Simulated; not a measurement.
**The self-interstitial Mg_i (4-fold void) in MgH2 (P4_2/mnm) at charge +2**

One charge state (+2) of a self-interstitial in MgH2 (P4_2/mnm), run in a cell of 96 host atoms with 1 Mg put in.

Main program and level: unnamed code; plane-wave PAW DFT, PBE; relaxation and single points of a defect supercell at fixed charge in a uniform background.

Most raw output is cut from this account.

## (1) Set-up

The cell holds 97 atoms: 33 Mg and 64 H. Cell: a = 10.858 Å, b = 10.858 Å, c = 12.774 Å, α = 54.0°, β = 54.0°, γ = 72.1°. It derives from MgH2 (space group P4_2/mnm). Nearest the centre at fractional (0.438, 0.688, 0.562): Mg97 at 0.00 Å, H44 at 1.80 Å, H93 at 1.80 Å, H42 at 1.80 Å, H83 at 1.80 Å, Mg85 at 2.38 Å, Mg40 at 2.38 Å, Mg26 at 2.38 Å. The cell carries charge +2.

Screening for the image-charge correction: ε∞ = (3.95, 3.95, 4.00), ε0 = (11.34, 11.34, 8.61), computed on the host (DFPT, PBE).

The cell's shortest repeat is 10.9 Å.

## (2) Relaxing the atoms, PBE

Random displacements of about 0.05 Å break the site symmetry at the start, so that the relaxation can reach a distorted minimum if there is one. Forces are taken at the zone centre alone. The cell holds 2 electrons fewer than the neutral one, with a uniform background that keeps it neutral on the whole.

Contents of qp2.relax/input.yaml:

```yaml
crystal:
  lattice:
    - [0.0, 9.03249264, 6.02609445]
    - [9.03249264, 0.0, 6.02609445]
    - [9.03249264, 9.03249264, 0.0]
  atoms:
    - { symbol: Mg, position: [0.125, 0.125, 0.125] }
    - { symbol: Mg, position: [0.375, 0.375, 0.375] }
[... 4 atom lines left out ...]
    - { symbol: H, position: [0.22282828, 0.02717172, 0.375] }
[... 6 atom lines left out ...]
    - { symbol: Mg, position: [0.375, 0.375, 0.875] }
[... 1 atom line left out ...]
    - { symbol: Mg, position: [0.25, 0.25, 0.75] }
[... 3 atom lines left out ...]
    - { symbol: H, position: [0.47282828, 0.27717172, 0.625] }
    - { symbol: H, position: [0.0, 0.0, 0.65217172] }
    - { symbol: H, position: [0.25, 0.25, 0.90217172] }
[... 1 atom line left out ...]
    - { symbol: H, position: [0.27717172, 0.47282828, 0.625] }
[... 1 atom line left out ...]
    - { symbol: Mg, position: [0.375, 0.875, 0.375] }
    - { symbol: Mg, position: [0.0, 0.5, 0.0] }
[... 4 atom lines left out ...]
    - { symbol: H, position: [0.47282828, 0.77717172, 0.125] }
[... 1 atom line left out ...]
    - { symbol: H, position: [0.25, 0.75, 0.40217172] }
[... 2 atom lines left out ...]
    - { symbol: Mg, position: [0.125, 0.625, 0.625] }
[... 2 atom lines left out ...]
    - { symbol: Mg, position: [0.25, 0.75, 0.75] }
    - { symbol: H, position: [0.0, 0.5, 0.84782828] }
    - { symbol: H, position: [0.25, 0.75, 0.59782828] }
    - { symbol: H, position: [0.22282828, 0.52717172, 0.875] }
    - { symbol: H, position: [0.47282828, 0.77717172, 0.625] }
[... 1 atom line left out ...]
    - { symbol: H, position: [0.25, 0.75, 0.90217172] }
    - { symbol: H, position: [0.02717172, 0.72282828, 0.875] }
    - { symbol: H, position: [0.27717172, 0.97282828, 0.625] }
    - { symbol: Mg, position: [0.625, 0.125, 0.125] }
[... 3 atom lines left out ...]
    - { symbol: H, position: [0.5, 0.0, 0.34782828] }
[... 1 atom line left out ...]
    - { symbol: H, position: [0.72282828, 0.02717172, 0.375] }
[... 1 atom line left out ...]
    - { symbol: H, position: [0.5, 0.0, 0.15217172] }
[... 5 atom lines left out ...]
    - { symbol: Mg, position: [0.5, 0.0, 0.5] }
[... 2 atom lines left out ...]
    - { symbol: H, position: [0.75, 0.25, 0.59782828] }
[... 2 atom lines left out ...]
    - { symbol: H, position: [0.5, 0.0, 0.65217172] }
[... 1 atom line left out ...]
    - { symbol: H, position: [0.52717172, 0.22282828, 0.875] }
    - { symbol: H, position: [0.77717172, 0.47282828, 0.625] }
[... 1 atom line left out ...]
    - { symbol: Mg, position: [0.875, 0.875, 0.375] }
[... 1 atom line left out ...]
    - { symbol: Mg, position: [0.75, 0.75, 0.25] }
    - { symbol: H, position: [0.5, 0.5, 0.34782828] }
    - { symbol: H, position: [0.75, 0.75, 0.09782828] }
    - { symbol: H, position: [0.72282828, 0.52717172, 0.375] }
[... 2 atom lines left out ...]
    - { symbol: H, position: [0.75, 0.75, 0.40217172] }
    - { symbol: H, position: [0.52717172, 0.72282828, 0.375] }
    - { symbol: H, position: [0.77717172, 0.97282828, 0.125] }
    - { symbol: Mg, position: [0.625, 0.625, 0.625] }
[... 1 atom line left out ...]
    - { symbol: Mg, position: [0.5, 0.5, 0.5] }
[... 1 atom line left out ...]
    - { symbol: H, position: [0.5, 0.5, 0.84782828] }
    - { symbol: H, position: [0.75, 0.75, 0.59782828] }
[... 1 atom line left out ...]
    - { symbol: H, position: [0.97282828, 0.77717172, 0.625] }
    - { symbol: H, position: [0.5, 0.5, 0.65217172] }
[... 1 atom line left out ...]
    - { symbol: H, position: [0.52717172, 0.72282828, 0.875] }
[... 1 atom line left out ...]
    - { symbol: Mg, position: [0.4375, 0.6875, 0.5625] }
  host:
    repeats: [2, 2, 2]
    atoms:
      - { symbol: Mg, position: [0.25, 0.25, 0.25] }
      - { symbol: Mg, position: [0.75, 0.75, 0.75] }
      # ... 10 more atoms of the perfect host
total_charge: 2
basis:
  ecutwfc: 420
  xc_grid: 2
hamiltonian:
  xc: pbe
kpoints:
  mp_grid: { grid: [1, 1, 1] }
scf:
  occupations: { method: fixed }
  max_iter: 60
output:
  forces: true
  charged_corrections:
    epsilon: [3.95, 3.95, 4.0]
    static_epsilon: [11.34, 11.34, 8.61]
    defect_position: [0.4375, 0.6875, 0.5625]
relax:
  f_tol: 0.02
  max_steps: 80
  random_displacement: { amplitude: 0.05, seed: 231 }
checkpoint:
  write: "../qp2.relax.run"
  compress: false
  write_wavefunctions: true
  write_every: 100000
```

Launch:

```
$ dft run input.yaml --threads 4 --pin off --max-ram 6594MiB --backend cpu --events-out ev --progress --plain --runs-dir out
```

It took 31 s on 4 threads of Arm Neoverse V2, shared host; peak memory 1.2 GiB; 1.9 min of CPU time.

The steps of the relaxation:

| step | energy less that of the first step (eV) | largest force component (eV/Å) |
| --- | --- | --- |
| 1 | 0.0000 | 4.1405 |
| 2 | -3.2483 | 1.7265 |
| 3 | -4.3046 | 0.5195 |
| 4 | -4.4770 | 0.2798 |
| 5 | -4.5520 | 0.1994 |
| 6 | -4.6141 | 0.0574 |
| 7 | -4.6228 | 0.0092 |
| 8 | -4.6229 | 0.0074 |

The atoms that moved most (Å, from the sites as typed, ahead of the random displacement, the mean shift of all atoms taken out):

| atom | dx | dy | dz | length |
| --- | --- | --- | --- | --- |
| Mg97 | 0.000 | 0.000 | 0.747 | 0.747 |
| Mg26 | -0.116 | -0.511 | -0.008 | 0.524 |
| Mg85 | 0.116 | 0.511 | -0.007 | 0.524 |
| H82 | 0.097 | -0.107 | -0.219 | 0.262 |
| H53 | -0.097 | 0.107 | -0.219 | 0.262 |
| H93 | 0.102 | -0.110 | 0.202 | 0.252 |
| H42 | -0.102 | 0.110 | 0.202 | 0.252 |
| Mg87 | -0.231 | 0.010 | -0.064 | 0.240 |

The largest force component ends at 0.0074 eV/Å, within the tolerance of 0.02 eV/Å. The energy fell by 4.62 eV, counted from the randomly displaced start.

Neighbours of Mg97 at the end:

| atom | distance (Å) |
| --- | --- |
| H83 | 1.845 |
| H44 | 1.845 |
| H42 | 1.974 |
| H93 | 1.974 |
| H82 | 1.975 |
| H53 | 1.975 |
| Mg26 | 2.771 |
| Mg85 | 2.772 |

## (3) Single point on the relaxed structure

The relaxed structure is kept and the sampling changed to a 2×2×2 shifted mesh. This run also reports how far each state near the gap is spread.

The sampling is now a 2×2×2 shifted mesh.

Contents of qp2.point/input.yaml:

```yaml
crystal:
  checkpoint: "../qp2.relax.run"
  host: checkpoint
total_charge: 2
basis:
  ecutwfc: 420
  xc_grid: 2
hamiltonian:
  xc: pbe
kpoints:
  mp_grid: { grid: [2, 2, 2], shift: [0.5, 0.5, 0.5] }
scf:
  occupations: { method: fermi_dirac, width: 0.01 }
  max_iter: 60
output:
  forces: true
  eigenvalues: true
  charged_corrections:
    epsilon: [3.95, 3.95, 4.0]
    static_epsilon: [11.34, 11.34, 8.61]
    defect_position: [0.4375, 0.6875, 0.5625]
  eigenstates: { localisation: true }
  populations: true
  band_densities: [{ bands: [v1, v1] }, { bands: [c1, c1] }]
  write_density: true
  write_potential: true
  volumetric_format: npy
  elf: true
checkpoint:
  read: "../qp2.relax.run"
  write: "../qp2.point.run"
  compress: false
  write_wavefunctions: false
  write_every: 100000
```

Run time: 76 s. Hardware: 4 threads; peak memory 4.7 GiB; 4.8 min of CPU time.

Under PBE at a 2×2×2 shifted mesh the largest force component on this structure is 0.01 eV/Å.

States next to the filling edge at the first k-point, on the run's own zero (eigenstates.tsv). The participation number counts the atoms that a state is spread over, of 97; bands count from 0.

| spin | band | energy (eV) | occupation | participation | largest share on | share |
| --- | --- | --- | --- | --- | --- | --- |
| both | 190 | 1.690 | 2.00 | 48.7 | H41 | 0.04 |
| both | 191 | 1.711 | 2.00 | 45.0 | H32 | 0.04 |
| both | 192 | 1.767 | 2.00 | 41.1 | H29 | 0.04 |
| both | 193 | 1.783 | 2.00 | 47.1 | H11 | 0.04 |
| both | 194 | 1.812 | 2.00 | 38.2 | H60 | 0.05 |
| both | 195 | 1.929 | 2.00 | 59.1 | H17 | 0.03 |
| both | 196 | 5.837 | 0.00 | 86.2 | Mg26 | 0.02 |
| both | 197 | 6.080 | 0.00 | 79.7 | Mg87 | 0.02 |
| both | 198 | 6.377 | 0.00 | 87.2 | H42 | 0.02 |
| both | 199 | 6.495 | 0.00 | 46.3 | H83 | 0.05 |
| both | 200 | 6.665 | 0.00 | 65.6 | H82 | 0.03 |

Under PBE at the first k-point of a 2×2×2 shifted mesh, the highest filled state is spread over 59 of 97 atoms, and the lowest empty one, 3.91 eV above it, is spread over 86 of 97 atoms.

Valence electrons by atom (Löwdin), nearest atoms first, with the excess over far atoms of the same element, which can also hold differences between inequivalent host sites (the log counts sites from 0):

| atom | distance from the centre (Å) | electrons | excess |
| --- | --- | --- | --- |
| Mg97 | 0.75 | 8.637 | 0.097 |
| H42 | 1.58 | 1.670 | -0.012 |
| H93 | 1.58 | 1.670 | -0.012 |
| H44 | 1.99 | 1.654 | -0.028 |
| H83 | 2.00 | 1.654 | -0.028 |
| H53 | 2.53 | 1.670 | -0.012 |
| H82 | 2.53 | 1.670 | -0.012 |
| Mg40 | 2.62 | 8.558 | 0.018 |

Smooth density of the highest filled band in the ac plane at fractional y = 0.688, through the centre, with atoms of H within 0.45 Å of it.

Values in units of 1e-2 Å⁻³, 13 rows by 16 columns, each cell a mean:
```
0.2 0.0 0.1 0.2 0.2 0.0 0.0 0.1 0.1 0.0 0.1 0.4 0.3 0.1 0.0 0.2
0.7 0.4 0.1 0.1 0.1 0.1 0.0 0.2 0.6 0.3 0.1 0.1 0.2 0.1 0.0 0.2
0.1 0.1 0.1 0.1 0.1 0.0 0.0 0.0 0.1 0.1 0.1 0.1 0.1 0.0 0.0 0.0
0.1 0.0 0.0 0.0 0.1 0.1 0.0 0.0 0.0 0.0 0.0 0.0 0.1 0.1 0.2 0.2
0.2 0.1 0.0 0.1 0.1 0.1 0.0 0.1 0.0 0.0 0.1 0.3 0.2 0.0 0.1 0.3
0.1 0.1 0.0 0.1 0.1 0.1 0.1 0.0 0.0 0.0 0.1 0.1 0.2 0.1 0.0 0.0
0.1 0.0 0.1 0.2 0.1 0.0 0.0 0.0 0.0 0.0 0.2 0.2 0.1 0.0 0.1 0.2
1.5 0.4 0.1 0.3 0.3 0.1 0.0 0.1 0.2 0.1 0.1 0.2 0.2 0.0 0.1 0.8
0.8 0.7 0.2 0.0 0.1 0.1 0.0 0.0 0.2 0.1 0.0 0.0 0.0 0.0 0.0 0.1
0.0 0.0 0.1 0.0 0.0 0.1 0.1 0.0 0.0 0.0 0.0 0.0 0.0 0.1 0.1 0.0
0.1 0.0 0.1 0.2 0.1 0.0 0.1 0.1 0.1 0.0 0.1 0.1 0.1 0.0 0.1 0.1
0.1 0.0 0.1 0.3 0.4 0.1 0.0 0.0 0.0 0.0 0.0 0.2 0.2 0.1 0.0 0.0
0.0 0.1 0.1 0.1 0.1 0.1 0.0 0.0 0.0 0.0 0.1 0.1 0.1 0.0 0.0 0.0
```
Columns run along a (10.9 Å), rows up along c (12.8 Å). Atoms in or near the plane, at fractional coordinates: H at (0.02, 0.37), H at (0.02, 0.87), H at (0.53, 0.36), H at (0.53, 0.87).

Smooth density of the lowest empty band in the ac plane at fractional y = 0.688, through the centre, with atoms of H within 0.45 Å of it.

Ten steps, logarithmic in the rise over the least value, from '_' (0.51 × 1e-3 Å⁻³) to '@' (7.32 × 1e-3 Å⁻³), each cell a mean:
```
==++**########**************++====++**######**++++****####**++
++==**########**====++********++==++**######**==--==++**####**
++====**######**==::::==++++++==----++**####**++::..--++++****
======++************++------========++**********++==------====
==++****##******##%%%%**++----==++****####**++++**##**++--::--
++**####%%%%####%%@@@@%%##**++++**##%%%%%%##****####%%##++==--
**##%%%%%%%%%%%%%%@@@@@@@@%%######%%%%%%%%%%######%%%%%%##**++
**##%%@@@@@@%%%%##%%@@@@@@@@%%%%%%@@@@@@@@%%########%%%%####**
****##%%@@@@@@%%##**##%%%%%%%%%%@@@@@@%%%%%%##**++++********++
++******##%%@@@@%%**==++**####%%@@@@@@@@%%####**++----========
==**########%%%%%%####****++==**%%@@@@@@@@%%%%####**++==::....
--++**##%%%%%%%%%%%%%%%%%%##**++**%%@@@@@@%%##########**++--__
::==**##%%%%########%%%%%%%%%%**++**%%%%%%##****####%%####++--
--++**####%%##**++++**##%%%%%%##****##%%%%##==--++########**==
--++**##%%%%%%##++====****######****##%%%%%%##**++++********++
::==**####%%######**++====++++******##%%@@@@%%%%####****++++==
----++**####****######**==----==++**##%%%%%%####%%%%##**++==--
==++++********++**######**==--==++**####%%%%****##%%%%%%##++==
++****####****++++########**++++**############****##%%%%%%**++
****########**++==++**####********####%%%%##**++++**##%%%%##**
********######**==::==++++++****##****##%%%%##++::==++********
********++**##**++--::::----==****##**++**####**==::::====++++
++**####**********++++==------==**####**++++******++====----==
==**####%%####**********++++====++**######**************++==--
```
Columns run along a (10.9 Å), rows up along c (12.8 Å). Atoms in or near the plane, at fractional coordinates: H at (0.02, 0.37), H at (0.02, 0.87), H at (0.53, 0.36), H at (0.53, 0.87).

Electrostatic potential energy in the ac plane at fractional y = 0.688, through the centre, with atoms of H within 0.45 Å of it. With pseudopotentials it is smooth inside the atoms' cores, unlike the true potential.

Ten even steps from '0' (-21 eV) to '9' (8 eV), each cell a mean:
```
9999988889999999999998889999999
7899888889999997799999889999998
3488777889999996258888889999998
9888743478999999878875467899999
9999751026899999999874003689999
9999976335789999999987300378999
9999998877789999988888765578999
8777889998888998876678888888999
8643478889988888876446788999999
9751026888987545777534678999999
9975225789987400267766678999999
9998766789998730036888888999999
9999988889999876456888889999999
7899998789999988777888889999998
2488888889999996268888899999998
9888765678999999658876678999999
9999751026899999999875114789999
9999874003689999999986100268999
9999998644689999999998631157899
8777889888889998877889887667898
8642478889999998752368888888999
9751026889999999861004788999999
9975325789999999986313689999999
9998777789999999998766789999999
```
Columns run along a (10.9 Å; values clipped at the 3rd and 97th percentile), rows up along c (12.8 Å). Atoms in or near the plane, at fractional coordinates: H at (0.02, 0.37), H at (0.02, 0.87), H at (0.53, 0.36), H at (0.53, 0.87).

## (4) Another attempt

The same state is set up once more, with less care.

Contents of qp2.try1/input.yaml:

```yaml
crystal:
  lattice:
    - [0.0, 9.03249264, 6.02609445]
    - [9.03249264, 0.0, 6.02609445]
    - [9.03249264, 9.03249264, 0.0]
  atoms:
    - { symbol: Mg, position: [0.12264241, 0.12668431, 0.1266796] }
    - { symbol: Mg, position: [0.37170199, 0.37609206, 0.37245443] }
[... 21 atom lines left out ...]
    - { symbol: H, position: [0.28470089, 0.47362623, 0.62234791] }
[... 15 atom lines left out ...]
    - { symbol: Mg, position: [0.2317206, 0.75825732, 0.76695146] }
[... 1 atom line left out ...]
    - { symbol: H, position: [0.27892508, 0.75520787, 0.58090718] }
    - { symbol: H, position: [0.22381175, 0.53446459, 0.86872419] }
    - { symbol: H, position: [0.47165186, 0.77796212, 0.64152026] }
[... 8 atom lines left out ...]
    - { symbol: H, position: [0.49359718, -0.02922959, 0.36586636] }
[... 28 atom lines left out ...]
    - { symbol: H, position: [0.72094809, 0.74333631, 0.4192103] }
    - { symbol: H, position: [0.5281799, 0.72144892, 0.35826788] }
[... 1 atom line left out ...]
    - { symbol: Mg, position: [0.64665434, 0.60274357, 0.65972127] }
[... 1 atom line left out ...]
    - { symbol: Mg, position: [0.50848502, 0.48152868, 0.4924566] }
[... 5 atom lines left out ...]
    - { symbol: H, position: [0.5053926, 0.52874014, 0.63437447] }
[... 3 atom lines left out ...]
    - { symbol: Mg, position: [0.49991506, 0.74972859, 0.4998801] }
  host:
    repeats: [2, 2, 2]
    atoms:
      - { symbol: Mg, position: [0.25, 0.25, 0.25] }
      - { symbol: Mg, position: [0.75, 0.75, 0.75] }
      # ... 10 more atoms of the perfect host
total_charge: 2
basis:
  ecutwfc: 420
  xc_grid: 2
hamiltonian:
  xc: pbe
  pseudopotentials: { kind: nc }
kpoints:
  mp_grid: { grid: [1, 1, 1] }
scf:
  occupations: { method: fixed }
  max_iter: 50
output:
  forces: true
  eigenvalues: true
  charged_corrections:
    epsilon: [3.95, 3.95, 4.0]
    static_epsilon: [11.34, 11.34, 8.61]
    defect_position: [0.4375, 0.6875, 0.5625]
magnetization:
  spin_polarized: true
  spin_orbit: true
```

The job ended after 0.01 s (4 threads; peak memory 0.12 GiB).

The input was rejected at the start.

The program's message: “Error: 2 input errors — fix all and re-run”

The fault put into the input: spin-orbit coupling on scalar files.

What was changed: magnetization = {"spin_polarized": true, "spin_orbit": true} and hamiltonian.pseudopotentials = {"kind": "nc"}.

From the caveats of place-levels on the PBE run of this state at a 2×2×2 shifted mesh, each cut to its opening words:

- charge +2: how wide its charge is, is not read beside other atoms or cores, and a band state would take no correction

## (5) What came out

```yaml
charge: +2
total_moment: none, the run has no spin polarisation
energy_gained_in_the_first_finished_relaxation_of_this_state_as_set_up: 4.62 eV, from the start as set up
largest_displacement_from_the_places_given_at_the_start: 0.75 Å
neighbours_of_mg97: H 1.84, H 1.84, H 1.97, H 1.97, H 1.97, H 1.97 Å
correction_by_place_levels_image_charge_and_alignment_pbe: 1.10 eV
highest_filled_state_at_the_first_k_point: spread over 59 of 97 atoms
lowest_empty_state_at_the_first_k_point: 3.91 eV above it, spread over 86 of 97 atoms
```

**Reading.** At charge +2 the cell relaxes by 4.62 eV from its start (a figure that depends in part on that start) in its first finished relaxation; after the last one (PBE) atoms stand up to 0.75 Å from the places given at the start; at the first k-point the highest filled state is spread over 59 of 97 atoms and the lowest empty one lies 3.91 eV above it. place-levels (PBE) holds charge +2 at 0 μB, and puts (+2/+1) at 3.34 eV above the valence top, with a gap of 3.72 eV. The energy fell by 4.623 eV from the randomly displaced start; against the sites as typed, Mg97 ends farthest off, by 0.75 Å, once the mean shift is taken out. Mg97 ends 0.75 Å from where it was put, so the defect's name tells the start alone. Keep in mind: PBE makes the gap too small and tends to spread out bound carriers.

[Logs are printed without paths, hosts, clocks, repeated set-up lines and the standing remarks that a program may print on its own settings, such as how far it seeks lower states.]

[Hosts, paths, dates, database ids (printed as entryN), source tags and the programs' standing remarks are cut or masked in the printed files.]

[A defect's name tells the site on which it was built; relaxed atoms can leave that site.]

[For some hosts the program warned that the k-mesh of the response run may be too coarse for force constants and the static dielectric constant; such warnings are not shown here.]
